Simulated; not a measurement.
**Cs2SnI6 (Fm-3m): a sound gap and some common mistakes**

A sound PBE run on Cs2SnI6 (Fm-3m) is set beside faulty ones.

Program: an electronic-structure code. Level of theory: DFT, PBE, plane waves, PAW. Results are calculated unless marked as measured.

### Step 1. Starting point

The structure is cubic, space group Fm-3m (No. 225). The conventional cell has a = 11.628 Å, b = 11.628 Å, c = 11.628 Å, α = 90.00°, β = 90.00°, γ = 90.00°. Nearest to Cs lie 12 I at 4.11 Å. Nearest to Sn lie 6 I at 2.85 Å. Nearest to I lie 1 Sn at 2.85 Å and 4 Cs at 4.11 Å. Farther neighbours and most contacts between anions are not listed.

The cell and positions come from the Crystallography Open Database and are kept as given unless a step says otherwise. Spin-orbit coupling is left out unless a step names it. The default PAW set here is soft_2. Its files were made with PBE.

### Step 2. The sound run: PBE bands

The cheap functional maps the bands first; the places of the edges decide which points the dearer methods must see.

Input file input.yaml:

```yaml
crystal:
  lattice:
    - [0.0, 5.8138, 5.8138]
    - [5.8138, 0.0, 5.8138]
    - [5.8138, 5.8138, 0.0]
  atoms:
    - { symbol: Cs, position: [0.25, 0.25, 0.25] }
    - { symbol: Cs, position: [0.75, 0.75, 0.75] }
    - { symbol: Sn, position: [0.0, 0.0, 0.0] }
    - { symbol: I, position: [0.75464, 0.24536, 0.24536] }
    - { symbol: I, position: [0.24536, 0.75464, 0.24536] }
    - { symbol: I, position: [0.24536, 0.75464, 0.75464] }
    - { symbol: I, position: [0.75464, 0.24536, 0.75464] }
    - { symbol: I, position: [0.24536, 0.24536, 0.75464] }
    - { symbol: I, position: [0.75464, 0.75464, 0.24536] }
kpoints:
  mp_grid: { grid: [4, 4, 4] }
  band_path:
    path:
      - [[0.0, 0.0, 0.0], [0.5, 0.0, 0.5], [0.625, 0.25, 0.625]]
      - [[0.375, 0.375, 0.75], [0.0, 0.0, 0.0], [0.5, 0.5, 0.5], [0.5, 0.25, 0.75], [0.5, 0.0, 0.5]]
    npoints: 10
hamiltonian:
  xc: pbe
scf:
  occupations: { method: fermi_dirac, width: 0.02 }
  n_extra_bands: 7
output:
  eigenvalues: true
  write_density: true
  write_potential: true
  elf: true
  volumetric_format: npy
```

Run with:

```console
$ dft run input.yaml --threads 3 --pin off --max-ram 92160MiB --backend cuda --events-out ev --progress --plain --runs-dir out --devices 1 --max-vram 13GiB
```

Numbers of over 12 decimals in the logs are rounded to 6 here.

Log:

```text
scf.n_extra_bands = 7 over 67 filled bands (N_el = 134.0): the run solves 74 bands
GPUs: using 1 of 1 available (devices: 1).
Engine: dft, x86_64-unknown-linux-gnu
Pseudopotentials: kind: paw
Pseudopotential: Cs, paw, valence charge 9, recommended cutoff 420 eV (normal), Cs.paw
Pseudopotential: Sn, paw, valence charge 14, recommended cutoff 420 eV (normal), Sn.paw
Pseudopotential: I, paw, valence charge 17, recommended cutoff 420 eV (normal), I.paw
Functional definition: PBE
  parameter kappa = 0.804
  parameter beta = 0.066725
  exchange = pbe_x(kappa = kappa, mu = beta*pi^2/3)
  correlation = pbe_c(beta = beta)
device memory: the entry about to start is reckoned to put 6.3 GiB on a device that reports 52.9 GiB free (of which the cap on the GPU budget leaves the run 13.0 GiB)
GPU FFT provider: cuFFT
GPU libraries: cuBLAS 13.8.2, cuFFT 12.4.0, cuSOLVER 12.3.4
Crystal: 9 atoms, lattice volume = 393.016 Å³
Basis set: ecut = 420 eV, 7727 PW (Γ)
Bands: 74, of which v1, the nominal top of the filled ones, is band 67 counted from 1 (66 counted from 0)
Symmetry: 48 space group operations
Space group: Fm-3m (ITA 225), of the structure as read, at distance tolerance 7.3e-5 Å
k-points: 8 of 64
Non-local potential: Cs, projectors of the file, l = 0: 3, l = 1: 2, l = 2: 2, l = 3: 2
Non-local potential: Sn, projectors of the file, l = 0: 2, l = 1: 2, l = 2: 2, l = 3: 2
Non-local potential: I, projectors of the file, l = 0: 2, l = 1: 2, l = 2: 2, l = 3: 2
PAW form: soft (Blöchl's): semilocal exchange-correlation on the pseudo side does not see the compensation charge
PAW one-centre angular grid: Cs, 194 points (default); XC on 64 Gauss nodes
PAW one-centre angular grid: Sn, 590 points (default); XC on 64 Gauss nodes
PAW one-centre angular grid: I, 590 points (default); XC on 64 Gauss nodes
Initial density: superposition of atomic densities (neutral atoms: chi_scale 0, normalization atom), corrected by the library's trained network
Initial wavefunctions: pseudopotential atomic-orbital guess
GPU buffer pool allocated for 216000 grid points (all kernels)
GPU transforms: local potential and band sums: pruned to the plane-wave sphere, on 54×60×60
Functional: x = pbe(κ = 0.804, μ = 0.219515), c = pbe(β = 0.066725)
SCF iter   1: F=—  HF=-62451.362806 eV  |F-HF|=—  |Δ(HF+E_count)|=         —  Δρ=7.77e-4  dr2=2.61e-3  ethr=1.77e-3  ⟨swp⟩=8.4  Hψ=2731  notcnv=0
preconditioner: auto → Resta (q_TF=auto, 2.280 Å⁻¹)  ε∞=3.5  [insulator: Δε(μ)=0.173 eV  Ē_g=9.241 eV  σ=0.020 eV  W_gap=0.96  n_scr=64 (ndim 8)  ℏωp=14.5 eV  f_vac=0.063  D(μ)=0.10/eV (n_scr^D=0)  ε∞_Penn≈3.5]
SCF iter   2: F=—  HF=-62451.363234 eV  |F-HF|=—  |Δ(HF+E_count)|=   4.28e-4  Δρ=4.64e-4  dr2=1.04e-3  ethr=1.95e-6  ⟨swp⟩=3.1  Hψ=1585  notcnv=0  defer=19
SCF iter   3: F=—  HF=-62451.363637 eV  |F-HF|=—  |Δ(HF+E_count)|=   4.03e-4  Δρ=2.44e-4  dr2=2.71e-4  ethr=7.80e-7  ⟨swp⟩=3.0  Hψ=1175  notcnv=0  defer=19
SCF iter   4: F=—  HF=-62451.364117 eV  |F-HF|=—  |Δ(HF+E_count)|=   4.80e-4  Δρ=7.53e-5  dr2=2.77e-5  ethr=2.02e-7  ⟨swp⟩=2.0  Hψ=1073  notcnv=0  defer=19
SCF iter   5: F=—  HF=-62451.364421 eV  |F-HF|=—  |Δ(HF+E_count)|=   3.04e-4  Δρ=3.07e-5  dr2=8.39e-6  ethr=2.06e-8  ⟨swp⟩=2.0  Hψ=1038  notcnv=0  defer=19
SCF iter   6: F=—  HF=-62451.364423 eV  |F-HF|=—  |Δ(HF+E_count)|=   2.05e-6  Δρ=6.61e-6  dr2=3.02e-7  ethr=6.26e-9  ⟨swp⟩=3.0  Hψ=1200  notcnv=0  defer=19
SCF iter   7: F=-62451.364424 eV  HF=-62451.364424 eV  |F-HF|=3.49e-8  |Δ(HF+E_count)|=   3.81e-7  Δρ=3.58e-6  dr2=5.65e-8  ethr=7.46e-11  ⟨swp⟩=11.4  Hψ=2338  notcnv=0
SCF 1 converged in 7 iterations: F = -62451.364424 eV  dr2 = 5.65e-8
[...]
device memory: the entry about to start is reckoned to put 4.8 GiB on a device that reports 52.3 GiB free (of which the cap on the GPU budget leaves the run 13.0 GiB)
NSCF: frozen V_eff on 62 k-points
SCF converged after 7 iterations
Free energy (F): -62451.364424 eV
Harris-Foulkes:  -62451.364424 eV  (|F-HF|=3.49e-8)
Internal energy: -62451.364112 eV  (E = F + TS)
E sigma→0 (E₀):  -62451.364268 eV
Entropy (-TS):   -0.000311 eV (-0.035 meV/atom)
Fermi energy:    4.771131 eV
--- Per-component energies (eV) ---
  E_band       = -2582.243210
  E_kinetic    = 1606.378749
  E_local      = -15390.058015  (includes V_loc(G=0)·N_el)
  E_nonlocal   = -515.526387
  E_hartree    = 7869.853555
  E_xc         = -1498.899196
  E_vxc        = -1119.945138  (∫ρ·V_xc dr)
  E_paw        = -43171.706970  (= ΣΔE_a)
  E_vpaw       = -2902.812893  (= ΣTr[D̂ρ^β])
  E_aug_tail   = -0.000127  (compensation charges beyond the density's cutoff)
  E_ewald      = -11351.405722
  E_smearing   = -0.000311  (= −TS)
  E_closure    = -0.000000  (closes the sum)
  Σ components = -62451.364424   (vs F -62451.364424, Δ=0.00e0)
--- Band table (eV; the first three rows and the last of 8) ---
  k-point 0: bands = [... 63 lower, 4.1986, 4.6724, 4.6724, 4.6724, 4.8310, 8.7186, 8.7186, 8.7186, ... 3 higher]
  k-point 1: bands = [... 63 lower, 4.2209, 4.4866, 4.4866, 4.5321, 5.3802, 8.4859, 9.2684, 9.2684, ... 3 higher]
  k-point 2: bands = [... 63 lower, 4.2072, 4.2931, 4.3853, 4.3853, 5.8103, 8.1722, 9.8299, 9.8299, ... 3 higher]
  k-point 7: bands = [... 63 lower, 3.9234, 4.0511, 4.2835, 4.2835, 6.1587, 9.1994, 9.3965, 9.3965, ... 3 higher]
```

Run time: 7.7 s. Hardware: 1 × NVIDIA H100 80GB HBM3 (shared by 6 runs) with 3 threads of AMD EPYC 7R13 (Zen 3), shared host; peak memory 1.1 GiB; 9.6 s of CPU time.

In the SCF lines HF is the Harris–Foulkes energy and dr2 the Hartree energy of the density residual, in eV; the loop may stop once dr2 is under the threshold and the program's other checks hold. Hψ counts applications of the Hamiltonian.

This step gave:

| Quantity | Value |
| --- | --- |
| filled bands | 67 |
| gap | 0.1587 eV |
| valence top at | Γ |
| conduction bottom at | Γ |
| least direct gap | 0.1587 eV |

The gap is direct, at Γ.

### Step 3. Faulty input 1

Changes to input.yaml since step 2:

```diff
@@ -19,5 +19,9 @@
     path:
-      - [[0.0, 0.0, 0.0], [0.5, 0.0, 0.5], [0.625, 0.25, 0.625]]
-      - [[0.375, 0.375, 0.75], [0.0, 0.0, 0.0], [0.5, 0.5, 0.5], [0.5, 0.25, 0.75], [0.5, 0.0, 0.5]]
-    npoints: 10
+      - [0.0, 0.0, 0.0]
+      - [0.5, 0.0, 0.5]
+      - [0.625, 0.25, 0.625]
+      - [0.375, 0.375, 0.75]
+      - [0.5, 0.5, 0.5]
+      - [0.5, 0.25, 0.75]
+    npoints: 1
 hamiltonian:
@@ -27,2 +31,3 @@
   n_extra_bands: 7
+  max_iter: 60
 output:
@@ -33 +38,3 @@
   volumetric_format: npy
+basis:
+  ecutwfc: 100
```

Log:

```text
Warning: basis.ecutwfc = 100 eV is below the records' recommended 420 eV, and the density's cutoff is lower with it unless basis.ecutrho_ratio is high enough to keep the records' density cutoff: compare with a run at a higher cutoff
Warning: basis.ecutrho_ratio 4 (ecutrho = 400 eV, dense FFT grid 27×27×27): the grid does not resolve the core-correction charge of Sn (measure 1.57 e/Å^2.5), Cs (1.17), I (1.11); warned from 0.08. The energy and each atom's force then go with where the atoms sit on the grid: [figures from the program's tests cut] If this deck is also warned that a cutoff or its ratio is below what is recommended, mend that before an [...]
[...]
GPUs: using 1 of 1 available (devices: 1).
[...]
GPU FFT provider: cuFFT
GPU libraries: cuBLAS 13.8.2, cuFFT 12.4.0, cuSOLVER 12.3.4
Crystal: 9 atoms, lattice volume = 393.016 Å³
Basis set: ecut = 100 eV, 893 PW (Γ)
Bands: 74, of which v1, the nominal top of the filled ones, is band 67 counted from 1 (66 counted from 0)
[... 1 set-up line left out ...]
[...]
k-points: 8 of 64
[...]
GPU buffer pool allocated for 19683 grid points (all kernels)
[...]
SCF iter   1: F=—  HF=-60182.860537 eV  |F-HF|=—  |Δ(HF+E_count)|=         —  Δρ=7.88e-1  dr2=1.56e3  ethr=1.77e-3  ⟨swp⟩=6.4  Hψ=2530  notcnv=0
[...]
SCF iter  15: F=-59228.846978 eV  HF=-59228.846978 eV  |F-HF|=1.55e-8  |Δ(HF+E_count)|=   3.42e-8  Δρ=1.30e-6  dr2=1.71e-8  ethr=7.46e-11  ⟨swp⟩=8.4  Hψ=1843  notcnv=0
SCF 1 converged in 15 iterations: F = -59228.846978 eV  dr2 = 1.71e-8
[...]
NSCF: frozen V_eff on 6 k-points
SCF converged after 15 iterations
Free energy (F): -59228.846978 eV
[...]
Internal energy: -59228.781320 eV  (E = F + TS)
E sigma→0 (E₀):  -59228.814149 eV
Entropy (-TS):   -0.065658 eV (-7.295 meV/atom)
Fermi energy:    -2.894458 eV
[...]
--- Band table (eV; the first three rows and the last of 8) ---
  k-point 0: bands = [... 63 lower, -2.9113, -2.9113, -2.8896, -2.8896, -2.8896, 1.0854, 1.0854, 1.0854, ... 3 higher]
  k-point 1: bands = [... 63 lower, -2.9844, -2.9388, -2.9388, -2.9091, -2.9091, 1.0765, 1.1283, 1.1283, ... 3 higher]
  k-point 2: bands = [... 63 lower, -2.9412, -2.9412, -2.9404, -2.9404, -2.8667, 1.0178, 1.1486, 1.1486, ... 3 higher]
  k-point 7: bands = [... 63 lower, -3.0343, -3.0185, -2.9700, -2.9700, -2.8847, 1.1115, 1.1251, 1.1251, ... 3 higher]
```

It took 5.1 s on 1 × NVIDIA H100 80GB HBM3 (shared by 6 runs) with 3 threads; peak memory 0.93 GiB; 4.8 s of CPU time.

It printed:

| Item | Value |
| --- | --- |
| Fermi energy | -2.894 eV |
| gap | -0.03085 eV |
| least direct gap | 0 eV |

Question: What is the fault?

The run ended normally, though the input holds a fault or crude settings.

The fault: cutoff far too low. The basis can't hold the pseudo-orbitals, so levels and energy are far off. The gap by band count reads -0.03 eV (the bands overlap) against 0.16 eV.

### Step 4. Faulty input 2

Changes to input.yaml since step 3:

```diff
@@ -29,12 +29,6 @@
 scf:
-  occupations: { method: fermi_dirac, width: 0.02 }
+  occupations: { method: fixed }
   n_extra_bands: 7
-  max_iter: 60
+  max_iter: 3
 output:
   eigenvalues: true
-  write_density: true
-  write_potential: true
-  elf: true
-  volumetric_format: npy
-basis:
-  ecutwfc: 100
```

Log:

```text
scf.n_extra_bands = 7 over 67 filled bands (N_el = 134.0): the run solves 74 bands
GPUs: using 1 of 1 available (devices: 1).
[... 10 set-up lines left out ...]
device memory: the entry about to start is reckoned to put 6.3 GiB on a device that reports 42.0 GiB free (of which the cap on the GPU budget leaves the run 13.0 GiB)
GPU FFT provider: cuFFT
GPU libraries: cuBLAS 13.8.2, cuFFT 12.4.0, cuSOLVER 12.3.4
Crystal: 9 atoms, lattice volume = 393.016 Å³
Basis set: ecut = 420 eV, 7727 PW (Γ)
Bands: 74, of which v1, the nominal top of the filled ones, is band 67 counted from 1 (66 counted from 0)
[... 2 set-up lines left out ...]
k-points: 8 of 64
[... 9 set-up lines left out ...]
GPU buffer pool allocated for 216000 grid points (all kernels)
GPU transforms: local potential and band sums: pruned to the plane-wave sphere, on 54×60×60
[... 1 set-up line left out ...]
SCF iter   1: F=—  HF=-62451.362639 eV  |F-HF|=—  |Δ(HF+E_count)|=         —  Δρ=6.64e-4  dr2=1.73e-3  ethr=1.77e-3  ⟨swp⟩=14.5  Hψ=7163  notcnv=0
preconditioner: auto → Resta (q_TF=auto, 2.280 Å⁻¹)  ε∞=3.5  [insulator: Δε(μ)=0.173 eV  Ē_g=9.241 eV  n_scr=64 (ndim 8)  ℏωp=14.5 eV  f_vac=0.063  ε∞_Penn≈3.5]
SCF iter   2: F=—  HF=-62451.363709 eV  |F-HF|=—  |Δ(HF+E_count)|=   1.07e-3  Δρ=3.77e-4  dr2=5.82e-4  ethr=1.29e-6  ⟨swp⟩=5.4  Hψ=3134  notcnv=0
SCF iter   3: F=—  HF=-62451.364331 eV  |F-HF|=—  |Δ(HF+E_count)|=   6.22e-4  Δρ=5.43e-5  dr2=3.05e-5  ethr=4.34e-7  ⟨swp⟩=5.5  Hψ=2890  notcnv=0
Error: did not converge after 3 iterations: dr2 = 3.05e-5 (threshold 1.00e-7), under the density mixer `msr1`, which `scf.mixing.algorithm: auto` chose by the deck's other keys (type `scf.mixing.algorithm: msr1` to keep it); at k-index 0, counted from 0 in this SCF's own list of k-points, the highest band that the last eigensolve's fill by count filled, 4.672916 eV, and the lowest that it left empty, 4.831979 eV, lay [...]
```

Elapsed: 5.6 s, on 1 × NVIDIA H100 80GB HBM3 (shared by 6 runs) with 3 threads; peak memory 0.96 GiB.

What is the fault?

The run stopped without converging, so none of its numbers is a property of the system.

The program's message: “Error: did not converge after 3 iterations: dr2 = 3.05e-5 (threshold 1.00e-7), under the density mixer `msr1`, which `scf.mixing.algorithm: auto` chose by the deck's other keys (type `scf.mixing.algor …”

The fault: too few SCF iterations. The loop ends before the density is self-consistent.

### Step 5. Faulty input 3

Changes to input.yaml since step 4:

```diff
@@ -29,6 +29,7 @@
 scf:
-  occupations: { method: fixed }
+  occupations: { method: fermi_dirac, width: 0.05 }
   n_extra_bands: 7
-  max_iter: 3
+  max_iter: 60
 output:
   eigenvalues: true
+total_charge: 2
```

Log:

```text
[...]
GPUs: using 1 of 1 available (devices: 1).
[...]
GPU FFT provider: cuFFT
GPU libraries: cuBLAS 13.8.2, cuFFT 12.4.0, cuSOLVER 12.3.4
Crystal: 9 atoms, lattice volume = 393.016 Å³
Basis set: ecut = 420 eV, 7727 PW (Γ)
Bands: 73, of which v1, the nominal top of the filled ones, is band 66 counted from 1 (65 counted from 0)
[... 1 set-up line left out ...]
[...]
k-points: 8 of 64
[...]
GPU buffer pool allocated for 216000 grid points (all kernels)
[...]
SCF iter   1: F=—  HF=-62462.110174 eV  |F-HF|=—  |Δ(HF+E_count)|=         —  Δρ=2.82e-2  dr2=4.24e0  ethr=1.77e-3  ⟨swp⟩=8.2  Hψ=2614  notcnv=0  defer=5
[...]
SCF iter   8: F=-62460.187976 eV  HF=-62460.187976 eV  |F-HF|=4.45e-8  |Δ(HF+E_count)|=   2.79e-6  Δρ=3.61e-6  dr2=4.79e-8  ethr=7.58e-11  ⟨swp⟩=13.4  Hψ=2944  notcnv=0
SCF 1 converged in 8 iterations: F = -62460.187976 eV  dr2 = 4.79e-8
[...]
SCF converged after 8 iterations
Free energy (F): -62460.187976 eV
[...]
Internal energy: -62460.101274 eV  (E = F + TS)
E sigma→0 (E₀):  -62460.144625 eV
Entropy (-TS):   -0.086702 eV (-9.634 meV/atom)
Fermi energy:    4.158477 eV
[...]
--- Band table (eV; the first three rows and the last of 8) ---
  k-point 0: bands = [... 62 lower, 3.9625, 3.9625, 4.3911, 4.3911, 4.3911, 4.7349, 8.6671, 8.6671, ... 3 higher]
  k-point 1: bands = [... 62 lower, 3.9805, 3.9805, 4.2233, 4.2233, 4.2597, 5.2519, 8.4404, 9.1782, ... 3 higher]
  k-point 2: bands = [... 62 lower, 3.9644, 3.9644, 4.0363, 4.1326, 4.1326, 5.6631, 8.1514, 9.7027, ... 3 higher]
  k-point 7: bands = [... 62 lower, 3.4811, 3.7041, 3.8174, 4.0342, 4.0342, 5.9883, 9.1215, 9.3284, ... 3 higher]
```

It took 13 s on 1 × NVIDIA H100 80GB HBM3 (shared by 6 runs) with 3 threads; peak memory 1 GiB; 7.8 s of CPU time.

It printed:

- Fermi energy: 4.158 eV
- gap: -0.3569 eV
- least direct gap: 0 eV

Question: What is wrong here?

The run ended normally, though the input holds a fault or crude settings.

The fault: a charged cell. The added or removed charge fills or empties states, and the cell is no longer the neutral crystal; it is another system. The gap by band count reads -0.36 eV (the bands overlap) against 0.16 eV.

### Step 6. Faulty input 4

input.yaml, the sections that differ from step 5:

```yaml
kpoints:
  mp_grid: { grid: [4, 4, 4] }
scf:
  occupations: { method: fixed }
  n_extra_bands: 7
basis:
  ENCUT: 500
# crystal, hamiltonian, output: as in step 5
# total_charge: removed
```

Log:

```text
Error: YAML parse error: error: line 26 column 3: unknown field `ENCUT`, expected one of ecutwfc, ecutrho_ratio, smooth_cutoff_half_width, xc_grid, low_memory, fft_grid_basis, precision, gaussian, splines
  --> <input>:26:3
   |
24 |   eigenvalues: true
25 | basis:
26 |   ENCUT: 500
   |   ^ unknown field `ENCUT`, expected one of ecutwfc, ecutrho_ratio, smooth_cutoff_half_width, xc_grid, low_memory, fft_grid_basis, precision, gaussian, splines
27 | checkpoint: { write: ck, compress: false, write_wavefunctions: fals…
   |
```

It took 0.05 s on 3 threads; peak memory 0.028 GiB.

**Question.** What is wrong here?

The run ended with an error.

The program's message: “Error: YAML parse error: error: line 26 column 3: unknown field `ENCUT`, expected one of ecutwfc, ecutrho_ratio, smooth_cutoff_half_width, xc_grid, low_memory, fft_grid_basis, precision, gaussian, spl …”

The fault: a key or word of another program. The word belongs to another program; here the wavefunction cutoff is basis.ecutwfc, the mesh kpoints.mp_grid and the screened hybrid hse06.

### Step 7. Outcome

```yaml
sound_run: gap 0.16 eV
cutoff_far_too_low: converged, gap -0.03 eV
too_few_scf_iterations: not converged
a_charged_cell: converged, gap -0.36 eV
a_key_or_word_of_another_program: refused
```

What this shows: 2 of the 4 faulty inputs ran to the end and printed a gap: a normal exit is no proof of a sound input, and warnings, forces and pressure in the log are worth a look.

[Paths, hosts, dates, memory and timing lines, banners, echoed tables and standing remarks are left out of the program output.]

[Logs are printed without paths, hosts, clocks, repeated set-up lines and the standing remarks that a program may print on its own settings, such as how far it seeks lower states.]

[Runs of the session that timed out or met a known fault of the program may be left out.]

[Cells called generated may have been cut or substituted from an entry of the Crystallography Open Database or the Materials Project.]

[Hosts, paths, dates, database ids (printed as entryN), source tags and the programs' standing remarks are cut or masked in the printed files.]
